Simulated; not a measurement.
# Charge state +1 of Na_Mg in MgO (Fm-3m), part 2 of 2

How does the lattice of MgO (Fm-3m) respond to Na_Mg at charge +1, and which states lie at the filling edge? The model is a cell of 54 host atoms with 1 Mg taken out and 1 Na put in.

Plane-wave PAW DFT, r2SCAN; relaxation and single points of a defect supercell at fixed charge in a uniform background.

So far: The starting structure; Relaxing the atoms, r2SCAN.

### 3. Single point on the relaxed structure

Level of this step: plane-wave PAW DFT, r2SCAN; single point of a charged defect supercell on the structure relaxed with r2SCAN; PAW set soft_1.

The relaxed structure is kept and the sampling changed to a 2×2×2 shifted mesh. This run also reports how far each state near the gap is spread.

The sampling is now a 2×2×2 shifted mesh.

Input file qp1.point/input.yaml:

```yaml
crystal:
  checkpoint: "../qp1.relax_smeared.run"
  host: checkpoint
total_charge: 1
basis:
  ecutwfc: 500
  xc_grid: 2
hamiltonian:
  xc: r2scan
  pseudopotentials: { kind: paw, paw: { folder: soft_1 } }
kpoints:
  mp_grid: { grid: [2, 2, 2], shift: [0.5, 0.5, 0.5] }
scf:
  occupations: { method: fermi_dirac, width: 0.01 }
  max_iter: 100
output:
  forces: true
  eigenvalues: true
  charged_corrections:
    epsilon: 3.24
    static_epsilon: 10.37
    defect_position: [0.666667, 0.666667, 0.333333]
  eigenstates: { localisation: true }
  populations: true
  band_densities: [{ bands: [v1, v1] }, { bands: [c1, c1] }]
  write_density: true
  write_potential: true
  volumetric_format: npy
checkpoint:
  read: "../qp1.relax_smeared.run"
  write: "../qp1.point.run"
  compress: false
  write_wavefunctions: false
  write_every: 100000
```

Started as:

```
$ dft run input.yaml --threads 4 --pin off --max-ram 7536MiB --backend cpu --events-out ev --progress --plain --runs-dir out
```

Numbers of over 12 decimals in the logs are rounded to 6 here.

Output:

```text
[...]
crystal.checkpoint: the structure is that of <dir>, a `relax` run, at its step 5: its result, under r2scan at a charge of 1 e; 54 atoms read, 0 with a starting moment; crystal.structure_sha256 for this input is
[...]
Crystal: 54 atoms, lattice volume = 502.776 Å³
Basis set: ecut = 500 eV, 12675 PW (Γ), exchange–correlation on 144×144×144 points (8 copies of the dense FFT grid, shifted against one another)
Bands: 269, of which v1, the nominal top of the filled ones, is band 215 counted from 1 (214 counted from 0)
Symmetry: 1 space group operations
[...]
k-points: 4 of 8 (time reversal used)
[...]
Stability of the state it starts from, as read at its close in the unpolarized treatment: not read negative (Ritz values of 1 − χ₀K, real part plus size of imaginary part, from 1.0 to 1.1, by its mixing steps under no symmetry)
[...]
SCF iter  10: F=-67019.400429 eV  HF=-67019.400429 eV  |F-HF|=1.58e-8  |Δ(HF+E_count)|=   6.16e-8  Δρ=4.59e-6  dr2=7.06e-8  dr2_τ=6.09e-9  ethr=2.33e-11  ⟨swp⟩=7.2  Hψ=5507  notcnv=0
SCF 1 converged in 10 iterations: F = -67019.400429 eV  dr2 = 7.06e-8
[...]
SCF converged after 10 iterations
Free energy (F): -67019.400429 eV
[...]
Internal energy: -67019.381052 eV  (E = F + TS)
E sigma→0 (E₀):  -67019.390741 eV
Entropy (-TS):   -0.019377 eV (-0.359 meV/atom)
Fermi energy:    7.349224 eV
[...]
--- Forces (eV/Å), atoms counted from 1 ---
  atom   1  Mg    -0.02854825    -0.02942137     0.04500530
  atom   2  O     -0.00171783    -0.00298985    -0.01359508
  [... 6 atoms left out ...]
  atom   9  Mg    -0.02735058     0.02855557     0.00066929
  [... 3 atoms left out ...]
  atom  13  Mg    -0.02709081     0.00095494     0.02920576
  [... 14 atoms left out ...]
  atom  28  O     -0.02026366    -0.01805080     0.03325123
  [... 3 atoms left out ...]
  atom  32  O     -0.01572599     0.03229674    -0.01985198
  [... 1 atom left out ...]
  atom  34  O     -0.03134998     0.01709722     0.02035548
  [... 9 atoms left out ...]
  atom  44  O      0.03485516    -0.01602114    -0.02128779
  [... 1 atom left out ...]
  atom  46  O      0.01704014    -0.03101553     0.01989864
  atom  47  Mg     0.00084287     0.02698313    -0.02774046
  [... 2 atoms left out ...]
  atom  50  O      0.02145479     0.02110277    -0.03387013
  atom  51  Na    -0.00190549    -0.00142885     0.00090991
  [... 3 atoms left out ...]
  max |Σ_I F_I| component: 2.22e-2 eV/Å
--- Charged-cell corrections in eV (Makov–Payne, q = +1.000 e, ε = 3.240 of the electrons, 10.370 with the ions) ---
[...]
E_corr1          = +0.807157  (monopole, q²α_M/2εL)
  F Makov-Payne    = n/a  (the rows are of the electrons' constant alone; dft place-levels tells what screens the charge)
[...]
--- Band table (eV) ---
[...]
[... further k-points left out ...]
--- Löwdin populations: 54 sites ---
  site symbol       q [e]
     0     Mg      8.4304
     1      O      7.3759
  [... 6 atoms left out ...]
     8     Mg      8.4253
  [... 3 atoms left out ...]
    12     Mg      8.4253
  [... 14 atoms left out ...]
    27      O      7.3422
  [... 3 atoms left out ...]
    31      O      7.3423
  [... 1 atom left out ...]
    33      O      7.3423
  [... 9 atoms left out ...]
    43      O      7.3423
  [... 1 atom left out ...]
    45      O      7.3423
    46     Mg      8.4253
  [... 2 atoms left out ...]
    49      O      7.3423
    50     Na      8.3061
  [... 3 atoms left out ...]
  spilling = 0.008089 (of n_electrons = 430.000000)
--- Band densities, each state counted as filled ---
  window                                       electrons  max residual (eV)  cut levels
  bands: [v1, v1]                               2.000000             7.4e-5           1
  bands: [c1, c1]                               2.000000             7.4e-5           1
```

Run time: 50 s. Hardware: 4 threads of Intel Xeon Platinum 8375C at 2.90GHz (Ice Lake), shared host; peak memory 3.5 GiB.

In the SCF lines HF is the Harris–Foulkes energy and dr2 the Hartree energy of the density residual, in eV; the loop may stop once dr2 is under the threshold and the program's other checks hold. Hψ counts applications of the Hamiltonian.

Under r2SCAN at a 2×2×2 shifted mesh the largest force component on this structure is 0.05 eV/Å.

From eigenstates.tsv, first k-point; energies on the run's zero. The participation number counts the atoms that a state is spread over, of 54; bands count from 0.

| spin | band | energy (eV) | occupation | participation | largest share on | share |
| --- | --- | --- | --- | --- | --- | --- |
| both | 208 | 7.006 | 2.00 | 20.9 | O28 | 0.07 |
| both | 209 | 7.058 | 2.00 | 23.3 | O28 | 0.08 |
| both | 210 | 7.058 | 2.00 | 23.3 | O32 | 0.07 |
| both | 211 | 7.125 | 2.00 | 25.7 | O28 | 0.06 |
| both | 212 | 7.225 | 2.00 | 18.7 | O34 | 0.10 |
| both | 213 | 7.225 | 2.00 | 18.7 | O28 | 0.12 |
| both | 214 | 7.489 | 0.00 | 27.5 | O32 | 0.06 |
| both | 215 | 7.489 | 0.00 | 27.5 | O28 | 0.06 |
| both | 216 | 13.799 | 0.00 | 53.6 | O6 | 0.02 |
| both | 217 | 15.716 | 0.00 | 53.0 | O8 | 0.02 |
| both | 218 | 16.402 | 0.00 | 49.2 | O6 | 0.04 |

Valence electrons by atom (Löwdin), nearest atoms first, with the excess over far atoms of the same element, which can also hold differences between inequivalent host sites (the log counts sites from 0):

| atom | distance from the centre (Å) | electrons | excess |
| --- | --- | --- | --- |
| Na51 | 0.00 | 8.306 | - |
| O44 | 2.20 | 7.342 | -0.038 |
| O28 | 2.21 | 7.342 | -0.038 |
| O46 | 2.21 | 7.342 | -0.038 |
| O32 | 2.21 | 7.342 | -0.038 |
| O50 | 2.21 | 7.342 | -0.038 |
| O34 | 2.21 | 7.342 | -0.038 |
| Mg9 | 2.96 | 8.425 | -0.005 |

Electrostatic potential energy in the ac plane at fractional y = 0.667, through the centre, with atoms of Mg and Na within 0.45 Å of it. With pseudopotentials it is smooth inside the atoms' cores, unlike the true potential.

Ten even steps from '_' (-87 eV) to '@' (12 eV), each cell a mean:
```
__::##@@@@@@%%++....++%%@@@@@@##::..--%%@@@@@@%%==
****##@@@@@@@@%%**++##@@@@@@@@@@##++**%%@@@@@@@@%%
@@%%@@@@@@@@@@@@@@%%@@@@@@@@@@@@@@@@%%@@@@@@@@@@@@
@@@@@@@@@@@@@@@@@@@@@@@@@@@@@@@@@@@@@@@@@@@@@@@@@@
@@@@@@@@@@@@@@@@@@@@@@@@@@@@@@@@@@@@@@@@@@@@@@@@@@
%%@@@@@@@@@@%%##%%@@@@@@@@@@%%####@@@@@@@@@@@@####
==##@@@@@@@@**----**@@@@@@@@%%==--++%%@@@@@@%%++::
__==%%@@@@@@##::__::##@@@@@@%%--__..++@@@@@@@@++__
__::##@@@@@@%%++....++%%@@@@@@##::__--%%@@@@@@%%==
**++##@@@@@@@@%%**++**%%@@@@@@@@##++**%%@@@@@@@@%%
@@%%@@@@@@@@@@@@@@%%%%@@@@@@@@@@@@@@%%@@@@@@@@@@@@
@@@@@@@@@@@@@@@@@@@@@@@@@@@@@@@@@@@@@@@@@@@@@@@@@@
@@@@@@@@@@@@@@@@@@@@@@@@@@@@@@@@@@@@@@@@@@@@@@@@@@
%%@@@@@@@@@@%%##%%@@@@@@@@@@@@%%%%@@@@@@@@@@@@####
==##@@@@@@@@**----**@@@@@@@@%%++--**@@@@@@@@%%++::
__==%%@@@@@@##::__..##@@@@@@@@==__..**@@@@@@@@++__
__::##@@@@@@@@++....++%%@@@@@@%%--..==@@@@@@@@%%==
**++##@@@@@@@@%%##++**%%@@@@@@@@%%**##@@@@@@@@@@%%
@@%%@@@@@@@@@@@@@@%%@@@@@@@@@@@@@@@@@@@@@@@@@@@@@@
@@@@@@@@@@@@@@@@@@@@@@@@@@@@@@@@@@@@@@@@@@@@@@@@@@
@@@@@@@@@@@@@@@@@@@@@@@@@@@@@@@@@@@@@@@@@@@@@@@@@@
%%@@@@@@@@@@%%##%%@@@@@@@@@@%%####%%@@@@@@@@@@####
==##@@@@@@@@**----**@@@@@@@@%%==::++%%@@@@@@%%++::
__==%%@@@@@@##::__::##@@@@@@%%--____++@@@@@@@@++__
```
Columns run along a (8.9 Å; values clipped at the 3rd and 97th percentile), rows up along c (8.9 Å). Atoms in or near the plane, at fractional coordinates: Mg at (0.00, 0.00), Mg at (0.00, 0.33), Mg at (0.00, 0.67), Mg at (0.33, 0.00), Mg at (0.33, 0.33), Mg at (0.34, 0.66), Mg at (0.67, 0.00), Na at (0.67, 0.33), Mg at (0.67, 0.67).

Valence density in the ac plane at fractional y = 0.667, through the centre, with atoms of Mg and Na within 0.45 Å of it. It is the smooth field of the valence electrons, not physical close to the nuclei.

Ten steps, logarithmic in the rise over the least value, from '_' (0 e/Å³) to '@' (25 e/Å³), each cell a mean:
```
@@##--________++%%%%==________--%%@@**..______::**
====..________..==++--__________::++==..________..
__________________________________________________
__________________________________________________
__________________________________________________
..__________..::..____________::::____________..::
**::________--####==________..**##++..______..++##
@@##..______--%%@@%%::______..##@@@@++________++@@
@@##--________++%%@@++________--%%@@**..______..**
====::________..==++--__________--++==..________..
__________________________________________________
__________________________________________________
__________________________________________________
..__________..::::__________..--::..__________::::
**::________--####==________::**##++..______..++##
@@**..______--%%@@%%::______..**@@%%++________++@@
@@##--________++%%%%++________--##%%**..______::##
====::__________--++--__________--++==..________..
____________________________________..____________
__________________________________________________
__________________________________________________
..__________..::::____________::::____________::--
**::________--####==________..**##**..______..++%%
@@**..______--%%@@%%::________##@@@@++________++@@
```
Columns run along a (8.9 Å), rows up along c (8.9 Å). Atoms in or near the plane, at fractional coordinates: Mg at (0.00, 0.00), Mg at (0.00, 0.33), Mg at (0.00, 0.67), Mg at (0.33, 0.00), Mg at (0.33, 0.33), Mg at (0.34, 0.66), Mg at (0.67, 0.00), Na at (0.67, 0.33), Mg at (0.67, 0.67).

From the caveats of place-levels on the r2SCAN run of this state at a 2×2×2 shifted mesh, each cut to its opening words:

- charge +1: how wide its charge is, is not read beside other atoms or cores, and a band state would take no correction
- charge +1: a band-filling correction moves a carrier to the host's band edge, which changes its energy by -0.206 eV
- charge +1: its alignment with the host at atomic sites is doubtful: the cell is too small to show whether the defect's potential has decayed: take a larger one

### 4. Summary of results

* charge: +1
* total moment: none, the run has no spin polarisation
* energy gained in the first finished relaxation of this state as set up: 1.43 eV, from the randomly displaced start
* largest displacement from the ideal sites: 0.10 Å
* neighbours of Na51: O 2.21, O 2.21, O 2.21, O 2.21, O 2.21, O 2.21 Å
* move of Na51 off its site: 0.00 Å
* states at the filling edge: filled in part

In words: At charge +1 the cell relaxes by 1.43 eV from its start (a figure that depends in part on that start) in its first finished relaxation; after the last one (r2SCAN) atoms stand up to 0.10 Å from the ideal sites. place-levels (r2SCAN) holds charge +1 at 0 μB (lowest) and 2 μB (0.00 eV over the lowest), and puts (+1/0) at 0.00 eV (with band filling) above the valence top, with a gap of 5.68 eV. The energy fell by 1.431 eV from the randomly displaced start; against the sites as typed, O44 ends farthest off, by 0.10 Å, once the mean shift is taken out. Against a neutral run at the same places, place-levels reads the difference in charge as wide (3.07 Å where it is widest against the cell, wide from 1.26 Å); the carrier so read can be that of either run. Under r2SCAN at a 2×2×2 shifted mesh, some levels at the filling edge are filled in part, under a smearing of 0.01 eV. Under r2SCAN at a 2×2×2 shifted mesh, the place-levels run that reads this state adds a band-filling term of -0.21 eV, which it does where it finds carriers beyond a band edge of the host. Fixed occupations did not converge here, and a width of 0.01 eV did. Keep in mind: the images are only 8.9 Å apart; r2SCAN makes the gap too small and tends to spread out bound carriers.

[Logs are printed without paths, hosts, clocks, repeated set-up lines and the standing remarks that a program may print on its own settings, such as how far it seeks lower states.]

[Hosts, paths, dates, database ids (printed as entryN), source tags and the programs' standing remarks are cut or masked in the printed files.]

[A defect's name tells the site on which it was built; relaxed atoms can leave that site.]

[For some hosts the program warned that the k-mesh of the response run may be too coarse for force constants and the static dielectric constant; such warnings are not shown here.]
